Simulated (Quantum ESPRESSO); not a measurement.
# Monolayer CdCl2: surface electronic structure, part 5 of 8

Wanted: the bands by layer, the work function or ionisation potential, and valence spectra of monolayer CdCl2. Spin–orbit coupling is left out of the bands unless a step names it.

Quantum ESPRESSO 7.5; DFT, PBEsol, plane waves, ultrasoft GBRV pseudopotentials, scalar-relativistic.

So far. Step 2 (The crystal that the slab is cut from): At this level the gap is 2.90 eV on the k-mesh of the self-consistent run, which can miss the band edges.

### 6. Projected DOS and spectra (continued)

The broadened DOS, unweighted empty DOS has structure finer than the step of the table below, so its rows give means over 0.5 eV, whole bins alone (the curve runs from -0.937 to 8.86 eV). Peaks (eV: height): 4.96: 1.23, 7.46: 3.46.

Table of broadened DOS, unweighted empty DOS by E, zero at the valence-band maximum; means over each step:

| E (eV) | broadened DOS, unweighted empty DOS (states/eV/cell) |
| --- | --- |
| 2.5 | 0 |
| 3.0 | 0.00270 |
| 3.5 | 0.103 |
| 4.0 | 0.427 |
| 4.5 | 0.810 |
| 5.0 | 1.18 |
| 5.5 | 0.975 |
| 6.0 | 0.634 |
| 6.5 | 0.693 |
| 7.0 | 2.28 |
| 7.5 | 3.33 |
| 8.0 | 2.58 |
| 8.5 | 2.73 |

The spectra weight each projected shell by its atomic cross section (Dirac–Hartree–Slater) and angular factor, for unpolarised light with the analyser at 90° from the beam. Broadening, on top of any smearing of the DOS itself: a Gaussian of 0.2 eV and a Lorentzian of 0.2 eV plus 0.08 times the binding energy (full widths). Each atom is damped by exp[−depth/(λ cos θ)], θ = 75° from the normal, λ from the universal curve. Curves are cut 10 eV under the photon energy, above any shell that the free atom's threshold puts out of reach, or at the lower edge of the window: 11.2 eV at 21.2 eV, 13.7 eV at 100 eV, 13.7 eV at 1486.7 eV and 13.7 eV at 5950 eV. Dipole terms alone, which is rough above 3 keV; no background, satellites or final-state effects.

Share of each shell in the spectrum's area (%), by photon energy:

| shell | 21.2 eV | 100 eV | 1486.7 eV | 5950 eV |
| --- | --- | --- | --- | --- |
| Cl 3s | 0.0 | 15.4 | 11.7 | 28.3 |
| Cl 3p | 84.0 | 62.1 | 12.2 | 7.6 |
| Cd 4d | 15.7 | 22.1 | 74.9 | 59.3 |
| Cd 5s | 0.0 | 0.3 | 0.7 | 3.6 |

### 7. Bands by layer

The bands are solved at chosen points on the fixed potential, and their plane-wave coefficients give each state's share by layer.

bands.in

```
&control
  calculation = 'bands'
  prefix = 'pes'
  outdir = './tmp'
  pseudo_dir = './pp'
  verbosity = 'high'
/
&system
  ibrav = 0
  nat = 3
  ntyp = 2
  ecutwfc = 40.0
  ecutrho = 200.0
  occupations = 'smearing'
  nbnd = 21
  smearing = 'fd'
  degauss = 0.00147
/
&electrons
  conv_thr = 1.8e-08
  mixing_beta = 0.3
  electron_maxstep = 120
  mixing_mode = 'local-TF'
  diago_full_acc = .true.
/
ATOMIC_SPECIES
Cl 35.4500 cl_pbesol_v1.4.uspp.F.UPF
Cd 112.4140 cd_pbesol_v1.uspp.F.UPF
CELL_PARAMETERS angstrom
 3.887170260 0.000000000 0.000000000
 -0.000000000 3.887170260 0.000000000
 0.000000000 0.000000000 17.874857450
ATOMIC_POSITIONS crystal
Cl 0.500000000 0.000000000 0.584637160
Cd 0.500000000 0.500000000 0.500000000
Cl 0.000000000 0.500000000 0.415362840
K_POINTS crystal
48
 0.50000000 0.50000000 0.00000000 1
 0.47500000 0.47500000 0.00000000 1
 0.45000000 0.45000000 0.00000000 1
 0.42500000 0.42500000 0.00000000 1
 0.40000000 0.40000000 0.00000000 1
 0.37500000 0.37500000 0.00000000 1
 ! [... 40 more points ...]
 0.50000000 0.42857143 0.00000000 1
 0.50000000 0.46428571 0.00000000 1
```

On the command line:

```sh
$ OMP_NUM_THREADS=1 mpirun -n 4 pw.x -nk 4 -in bands.in > bands.out
```

Log:

```text
[banner, memory and clock lines left out]
Program PWSCF v.7.5 starts

          URL

     Atomic positions and unit cell read from directory:
     ./tmp/pes.save/

     Message from routine setup:
     using ibrav=0 with symmetry is DISCOURAGED, use correct ibrav instead

     G-vector sticks info

     bravais-lattice index     =            0
     lattice parameter (alat)  =       7.3457  a.u.
     unit-cell volume          =    1822.6627 (a.u.)^3
     number of atoms/cell      =            3
     number of atomic types    =            2
     number of electrons       =        26.00
     number of Kohn-Sham states=           21
     kinetic-energy cutoff     =      40.0000  Ry
     charge density cutoff     =     200.0000  Ry
     Exchange-correlation= SLA  PW   PSX  PSC
                           (   1   4  10   8   0   0   0)

     celldm(1)=   7.345687  celldm(2)=   0.000000  celldm(3)=   0.000000
     celldm(4)=   0.000000  celldm(5)=   0.000000  celldm(6)=   0.000000

     crystal axes: (cart. coord. in units of alat)
               a(1) = (   1.000000   0.000000   0.000000 )
               a(2) = (  -0.000000   1.000000   0.000000 )
               a(3) = (   0.000000   0.000000   4.598424 )

     reciprocal axes: (cart. coord. in units 2 pi/alat)
               b(1) = (  1.000000  0.000000 -0.000000 )
               b(2) = (  0.000000  1.000000  0.000000 )
               b(3) = (  0.000000 -0.000000  0.217466 )

     PseudoPot. # 1 for Cl read from file:
     ./pp/cl_pbesol_v1.4.uspp.F.UPF
     Pseudo is Ultrasoft + core correction, Zval =  7.0
     Generated by new atomic code, or converted to UPF format
     Using radial grid of  909 points,  6 beta functions with:
                l(1) =   0
                l(2) =   0
                l(3) =   1
                l(4) =   1
                l(5) =   2
                l(6) =   2
     Q(r) pseudized with  8 coefficients,  rinner =    1.300   1.300   1.300
                                                       1.300   1.300

     PseudoPot. # 2 for Cd read from file:
     ./pp/cd_pbesol_v1.uspp.F.UPF
     Pseudo is Ultrasoft + core correction, Zval = 12.0
     Generated by new atomic code, or converted to UPF format
     Using radial grid of  889 points,  6 beta functions with:
                l(1) =   0
                l(2) =   0
                l(3) =   1
                l(4) =   1
                l(5) =   2
                l(6) =   2
     Q(r) pseudized with  6 coefficients,  rinner =    1.000   1.000   1.000
                                                       1.000   1.000

     atomic species   valence    mass     pseudopotential
     Cl                7.00    35.45000     Cl( 1.00)
     Cd               12.00   112.41400     Cd( 1.00)

      8 Sym. Ops. (no inversion) found

                                    s                        frac. trans.

      isym =  1     identity

 cryst.   s( 1) = (     1          0          0      )
                  (     0          1          0      )
                  (     0          0          1      )

 cart.    s( 1) = (  1.0000000  0.0000000  0.0000000 )
                  (  0.0000000  1.0000000  0.0000000 )
                  (  0.0000000  0.0000000  1.0000000 )

      isym =  2     180 deg rotation - cart. axis [0,0,1]

 cryst.   s( 2) = (    -1          0          0      )
                  (     0         -1          0      )
                  (     0          0          1      )

 cart.    s( 2) = ( -1.0000000  0.0000000  0.0000000 )
                  (  0.0000000 -1.0000000  0.0000000 )
                  (  0.0000000  0.0000000  1.0000000 )

      isym =  3     180 deg rotation - cart. axis [1,1,0]

 cryst.   s( 3) = (     0          1          0      )
                  (     1          0          0      )
                  (     0          0         -1      )

 cart.    s( 3) = (  0.0000000  1.0000000  0.0000000 )
                  (  1.0000000  0.0000000  0.0000000 )
                  (  0.0000000  0.0000000 -1.0000000 )

      isym =  4     180 deg rotation - cart. axis [1,-1,0]

 cryst.   s( 4) = (     0         -1          0      )
                  (    -1          0          0      )
                  (     0          0         -1      )

 cart.    s( 4) = (  0.0000000 -1.0000000  0.0000000 )
                  ( -1.0000000  0.0000000  0.0000000 )
                  (  0.0000000  0.0000000 -1.0000000 )

      isym =  5     inv. 180 deg rotation - cart. axis [0,1,0]

 cryst.   s( 5) = (     1          0          0      )
[...]
cart.    s( 5) = (  1.0000000  0.0000000  0.0000000 )
[...]
isym =  6     inv. 180 deg rotation - cart. axis [1,0,0]

 cryst.   s( 6) = (    -1          0          0      )
[...]
cart.    s( 6) = ( -1.0000000  0.0000000  0.0000000 )
[...]
isym =  7     inv.  90 deg rotation - cart. axis [0,0,-1]

 cryst.   s( 7) = (     0          1          0      )
                  (    -1          0          0      )
                  (     0          0         -1      )

 cart.    s( 7) = (  0.0000000 -1.0000000  0.0000000 )
                  (  1.0000000  0.0000000  0.0000000 )
                  (  0.0000000  0.0000000 -1.0000000 )

      isym =  8     inv.  90 deg rotation - cart. axis [0,0,1]

 cryst.   s( 8) = (     0         -1          0      )
                  (     1          0          0      )
                  (     0          0         -1      )

 cart.    s( 8) = (  0.0000000  1.0000000  0.0000000 )
                  ( -1.0000000  0.0000000  0.0000000 )
                  (  0.0000000  0.0000000 -1.0000000 )

   Cartesian axes

     site n.     atom                  positions (alat units)
         1        Cl     tau(   1) = (   0.5000000   0.0000000   2.6884096  )
         2        Cd     tau(   2) = (   0.5000000   0.5000000   2.2992121  )
         3        Cl     tau(   3) = (   0.0000000   0.5000000   1.9100145  )

   Crystallographic axes

     site n.     atom                  positions (cryst. coord.)
         1        Cl     tau(   1) = (  0.5000000  0.0000000  0.5846372  )
         2        Cd     tau(   2) = (  0.5000000  0.5000000  0.5000000  )
         3        Cl     tau(   3) = (  0.0000000  0.5000000  0.4153628  )

     number of k points=    48  Fermi-Dirac smearing, width (Ry)=  0.0015
                       cart. coord. in units 2pi/alat
        k(    1) = (   0.5000000   0.5000000   0.0000000), wk =   0.0416667
        k(    2) = (   0.4750000   0.4750000   0.0000000), wk =   0.0416667
        k(    3) = (   0.4500000   0.4500000   0.0000000), wk =   0.0416667
        k(    4) = (   0.4250000   0.4250000   0.0000000), wk =   0.0416667
[...]
k(   11) = (   0.2500000   0.2500000   0.0000000), wk =   0.0416667
        k(   12) = (   0.2250000   0.2250000   0.0000000), wk =   0.0416667
        k(   13) = (   0.2000000   0.2000000   0.0000000), wk =   0.0416667
        k(   14) = (   0.1750000   0.1750000   0.0000000), wk =   0.0416667
        k(   15) = (   0.1500000   0.1500000   0.0000000), wk =   0.0416667
        k(   16) = (   0.1250000   0.1250000   0.0000000), wk =   0.0416667
[...]
cryst. coord.
[...]
k(   41) = (   0.5000000   0.2142857   0.0000000), wk =   0.0416667
        k(   42) = (   0.5000000   0.2500000   0.0000000), wk =   0.0416667
        k(   43) = (   0.5000000   0.2857143   0.0000000), wk =   0.0416667
        k(   44) = (   0.5000000   0.3214286   0.0000000), wk =   0.0416667
        k(   45) = (   0.5000000   0.3571429   0.0000000), wk =   0.0416667
        k(   46) = (   0.5000000   0.3928571   0.0000000), wk =   0.0416667
        k(   47) = (   0.5000000   0.4285714   0.0000000), wk =   0.0416667
        k(   48) = (   0.5000000   0.4642857   0.0000000), wk =   0.0416667

     Dense  grid:    87197 G-vectors     FFT dimensions: (  36,  36, 160)

     Smooth grid:    62289 G-vectors     FFT dimensions: (  30,  30, 144)

     Dynamical RAM for                 wfc:       2.50 MB

     Dynamical RAM for     wfc (w. buffer):       2.50 MB

     Dynamical RAM for           str. fact:       2.66 MB

     Dynamical RAM for           local pot:       0.00 MB

     Dynamical RAM for          nlocal pot:       6.42 MB

     Dynamical RAM for                qrad:       2.27 MB

     Dynamical RAM for          rho,v,vnew:       8.74 MB

     Dynamical RAM for           G-vectors:       5.46 MB

     Dynamical RAM for          h,s,v(r/c):       0.08 MB

     Dynamical RAM for          <psi|beta>:       0.02 MB

     Dynamical RAM for                 psi:       4.99 MB

     Dynamical RAM for                hpsi:       4.99 MB

     Dynamical RAM for                spsi:       4.99 MB

     Dynamical RAM for      wfcinit/wfcrot:       5.00 MB

     Dynamical RAM for           addusdens:      63.53 MB

     Check: negative core charge=   -0.000001

     The potential is recalculated from file :
     ./tmp/pes.save/charge-density

     negative rho (up, down):  4.946E-02 0.000E+00
     Starting wfcs are   17 randomized atomic wfcs +    4 random wfcs

     Band Structure Calculation
     Davidson diagonalization with overlap

     Computing kpt #:     1  of    12 on this pool

     Computing kpt #:     2  of    12 on this pool

     Computing kpt #:     3  of    12 on this pool

     Computing kpt #:     4  of    12 on this pool

     Computing kpt #:     5  of    12 on this pool

     Computing kpt #:     6  of    12 on this pool

     Computing kpt #:     7  of    12 on this pool

     Computing kpt #:     8  of    12 on this pool

     Computing kpt #:     9  of    12 on this pool

     Computing kpt #:    10  of    12 on this pool

     Computing kpt #:    11  of    12 on this pool

     Computing kpt #:    12  of    12 on this pool

     ethr =  6.92E-11,  avg # of iterations = 69.4

     End of band structure calculation

          k = 0.5000 0.5000 0.0000 (  7756 PWs)   bands (ev):

   -17.8880 -17.8880 -11.1630 -11.0849 -11.0325 -10.8478 -10.8478  -8.2168
    -6.8279  -6.1039  -6.1039  -5.8727  -5.7627   1.1242   1.8238   1.8238
     4.6102   6.3376   6.3828   6.3828   6.6797

          k = 0.4750 0.4750 0.0000 (  7730 PWs)   bands (ev):

   -17.8900 -17.8887 -11.1611 -11.0896 -11.0371 -10.8481 -10.8466  -8.2109
    -6.8269  -6.1144  -6.1018  -5.8582  -5.7524   1.1171   1.8380   1.8390
     4.6036   6.0551   6.4125   6.5065   6.6054

          k = 0.4500 0.4500 0.0000 (  7766 PWs)   bands (ev):

   -17.8959 -17.8906 -11.1557 -11.1030 -11.0503 -10.8495 -10.8441  -8.1932
    -6.8235  -6.1392  -6.0945  -5.8213  -5.7235   1.0957   1.8800   1.8842
     4.5866   5.7282   6.3521   6.4970   6.5523

          k = 0.4250 0.4250 0.0000 (  7768 PWs)   bands (ev):

   -17.9056 -17.8938 -11.1471 -11.1233 -11.0704 -10.8528 -10.8418  -8.1643
    -6.8168  -6.1679  -6.0793  -5.7725  -5.6799   1.0593   1.9477   1.9575
     4.5661   5.4090   6.0109   6.5979   6.6169

          k = 0.4000 0.4000 0.0000 (  7764 PWs)   bands (ev):

   -17.9188 -17.8982 -11.1481 -11.1366 -11.0941 -10.8590 -10.8418  -8.1252
    -6.8050  -6.1941  -6.0539  -5.7181  -5.6262   1.0069   2.0385   2.0559
     4.5475   5.1025   5.6642   6.4836   6.6378

          k = 0.3750 0.3750 0.0000 (  7780 PWs)   bands (ev):

   -17.9353 -17.9036 -11.1757 -11.1362 -11.1085 -10.8685 -10.8457  -8.0771
    -6.7864  -6.2145  -6.0172  -5.6613  -5.5666   0.9364   2.1487   2.1753
     4.5294   4.8086   5.3425   6.2104   6.3970

          k = 0.3500 0.3500 0.0000 (  7788 PWs)   bands (ev):

   -17.9548 -17.9100 -11.2044 -11.1613 -11.0967 -10.8814 -10.8543  -8.0216
    -6.7590  -6.2270  -5.9693  -5.6036  -5.5042   0.8460   2.2742   2.3100
     4.4921   4.5245   5.0729   5.9551   6.0011

          k = 0.3250 0.3250 0.0000 (  7770 PWs)   bands (ev):

   -17.9766 -17.9171 -11.2331 -11.1916 -11.0785 -10.8974 -10.8681  -7.9603
    -6.7214  -6.2308  -5.9114  -5.5456  -5.4417   0.7341   2.4101   2.4529
     4.2456   4.3881   4.8956   5.6079   5.7465

          k = 0.3000 0.3000 0.0000 (  7792 PWs)   bands (ev):

[...]
3.9661   4.2033   4.8016   5.2393   5.6143

          k = 0.2750 0.2750 0.0000 (  7774 PWs)   bands (ev):

[...]
3.6811   3.9897   4.7140   4.9128   5.5802

          k = 0.2500 0.2500 0.0000 (  7782 PWs)   bands (ev):

[...]
3.3945   3.7851   4.6012   4.6438   5.6264

          k = 0.2250 0.2250 0.0000 (  7783 PWs)   bands (ev):

[...]
3.1548   3.6105   4.4440   4.4769   5.5972

          k = 0.2000 0.2000 0.0000 (  7787 PWs)   bands (ev):

[...]
3.0815   3.4916   4.3198   4.3585   5.4860

          k = 0.1750 0.1750 0.0000 (  7799 PWs)   bands (ev):

[...]
3.0653   3.4567   4.2573   4.2702   5.3826

          k = 0.1500 0.1500 0.0000 (  7799 PWs)   bands (ev):

[...]
3.0325   3.4838   4.1817   4.2840   5.2873

          k = 0.1250 0.1250 0.0000 (  7803 PWs)   bands (ev):

[...]
2.9843   3.5225   4.1395   4.3432   5.2022

[...]
k = 0.5000 0.2143 0.0000 (  7776 PWs)   bands (ev):

[...]
4.2848   4.7955   5.0280   5.3606   5.5406

          k = 0.5000 0.2500 0.0000 (  7774 PWs)   bands (ev):

[...]
4.3108   5.0726   5.1564   5.4910   5.7270

          k = 0.5000 0.2857 0.0000 (  7770 PWs)   bands (ev):

[...]
4.3598   5.2218   5.4360   5.6129   5.8816

          k = 0.5000 0.3214 0.0000 (  7786 PWs)   bands (ev):

[...]
4.4225   5.3567   5.7119   5.7277   6.0343

          k = 0.5000 0.3571 0.0000 (  7766 PWs)   bands (ev):

   -17.9109 -17.9053 -11.1586 -11.1343 -11.0879 -10.8546 -10.8370  -8.1610
    -6.7448  -6.3204  -5.9454  -5.7221  -5.6360   1.0015   2.0034   2.1075
     4.4868   5.5090   5.8081   5.9932   6.2374

          k = 0.5000 0.3929 0.0000 (  7756 PWs)   bands (ev):

   -17.9013 -17.8980 -11.1465 -11.1283 -11.0671 -10.8517 -10.8398  -8.1763
    -6.7948  -6.2449  -6.0053  -5.7750  -5.6850   1.0566   1.9299   1.9834
     4.5417   5.6833   5.9274   6.2363   6.4740

          k = 0.5000 0.4286 0.0000 (  7752 PWs)   bands (ev):

   -17.8940 -17.8926 -11.1555 -11.1045 -11.0496 -10.8495 -10.8433  -8.1954
    -6.8187  -6.1769  -6.0563  -5.8225  -5.7245   1.0947   1.8725   1.8947
     4.5807   5.8821   6.0805   6.4526   6.7337

          k = 0.5000 0.4643 0.0000 (  7736 PWs)   bands (ev):

   -17.8895 -17.8892 -11.1611 -11.0898 -11.0371 -10.8482 -10.8464  -8.2109
    -6.8265  -6.1249  -6.0913  -5.8581  -5.7524   1.1169   1.8362   1.8415
     4.6031   6.1069   6.2598   6.6159   6.6400

     XML data file, pseudopotentials, collected wavefunctions

                                        0.00s GPU  (     928 calls)
```

Wall time 44 s (4 MPI ranks of Arm Neoverse V1, shared host).

A(k,E), total over k along the path and E. Zero: valence-band maximum.

Ten even steps from '0' (0.03 eV⁻¹) to '9' (3.30 eV⁻¹), each cell a mean:
```
653100000221112310000000011356
333310000013331000000000013333
000123200000000000000012321000
000000231000000002333321000000
000000002210001232100000000000
000000000123332100000000000000
000000000000000000000000000000
000000000000000000000000000000
000000000000000000000000000000
000000000000000000000000000000
000000000000000000000000000000
000000011123332221111111000000
111123568888888876666555421111
778888776667777789999999899877
998776667654344432222224566899
444444321111111123333333455544
111111122233333221111111111111
122233322111111123311111122221
222110000000000000123333222222
000000000000000000000000000000
000000000000000000000000000000
000000000000000000000000000000
```
Columns: k along the path (Å⁻¹) from 0 to 2.76; rows upwards: E (eV) from -5.44 to 6.73.

A(k,E), top over k along the path and E. Zero: valence-band maximum.

Values in eV⁻¹, 12 rows by 16 columns, each cell a mean:
```
0.40 0.25 0.09 0.04 0.08 0.26 0.24 0.25 0.15 0.04 0.03 0.03 0.04 0.09 0.25 0.40
0.06 0.08 0.15 0.16 0.06 0.04 0.07 0.05 0.04 0.08 0.15 0.17 0.18 0.14 0.08 0.06
0.01 0.01 0.02 0.04 0.15 0.16 0.10 0.14 0.20 0.16 0.09 0.06 0.03 0.02 0.01 0.01
0.01 0.01 0.01 0.01 0.02 0.05 0.11 0.08 0.03 0.02 0.02 0.01 0.01 0.01 0.01 0.01
0.01 0.01 0.01 0.02 0.02 0.03 0.03 0.03 0.02 0.02 0.02 0.02 0.02 0.01 0.01 0.01
0.02 0.02 0.03 0.04 0.05 0.06 0.07 0.06 0.05 0.04 0.04 0.04 0.03 0.03 0.02 0.02
0.08 0.10 0.17 0.31 0.52 0.67 0.70 0.70 0.55 0.36 0.28 0.25 0.17 0.12 0.09 0.08
0.93 0.92 0.91 0.86 0.82 0.80 0.76 0.80 0.92 1.06 1.12 1.15 1.17 0.94 0.88 0.93
0.48 0.48 0.45 0.40 0.28 0.18 0.16 0.16 0.22 0.29 0.32 0.33 0.37 0.59 0.59 0.49
0.21 0.23 0.24 0.24 0.21 0.19 0.17 0.17 0.17 0.14 0.11 0.09 0.10 0.13 0.18 0.20
0.09 0.07 0.05 0.03 0.02 0.02 0.02 0.02 0.02 0.03 0.05 0.06 0.05 0.05 0.06 0.09
0.02 0.01 0.01 0.01 0.01 0.01 0.01 0.01 0.01 0.01 0.01 0.01 0.01 0.01 0.01 0.01
```
Columns: k along the path (Å⁻¹) from 0 to 2.76; rows upwards: E (eV) from -5.44 to 6.73.

A(k,E), middle over k along the path and E. Zero: valence-band maximum.

Ten even steps from '0' (0.004 eV⁻¹) to '9' (0.593 eV⁻¹), each cell a mean:
```
985310000110001100011111113589
777531000001210000000000135777
111245310000000000011124542111
000001342000000013455542100000
000000013421012343110000000000
000000000134543200000000000000
000000000000100000000000000000
000000000000000000000000000000
000000000000000000000000000000
000000000000000000000000000000
000000000000000000000000000000
000000000001110000000000000000
000011222333333322222211110000
334444333334443344455555555433
887654444322222221111112345688
222222211100100123333333333222
001111123344443321111111000000
223344432211111233321111122222
333210000000000000123333333333
000000000000000000000000000000
000000000000000000000000000000
000000000000000000000000000000
```
Columns: k along the path (Å⁻¹) from 0 to 2.76; rows upwards: E (eV) from -5.44 to 6.73.

[end of part 5 of 8]

[Logs are printed without paths, hosts, clocks, repeated set-up lines and the standing remarks that a program may print on its own settings, such as how far it seeks lower states.]

[Hosts, paths, dates, database ids (printed as entryN), source tags and the programs' standing remarks are cut or masked in the printed files.]

[Maps of the electrostatic potential energy from the unnamed code leave out the sawtooth potential of an applied field or a dipole correction, so their vacuum need not be flat; work functions include it.]
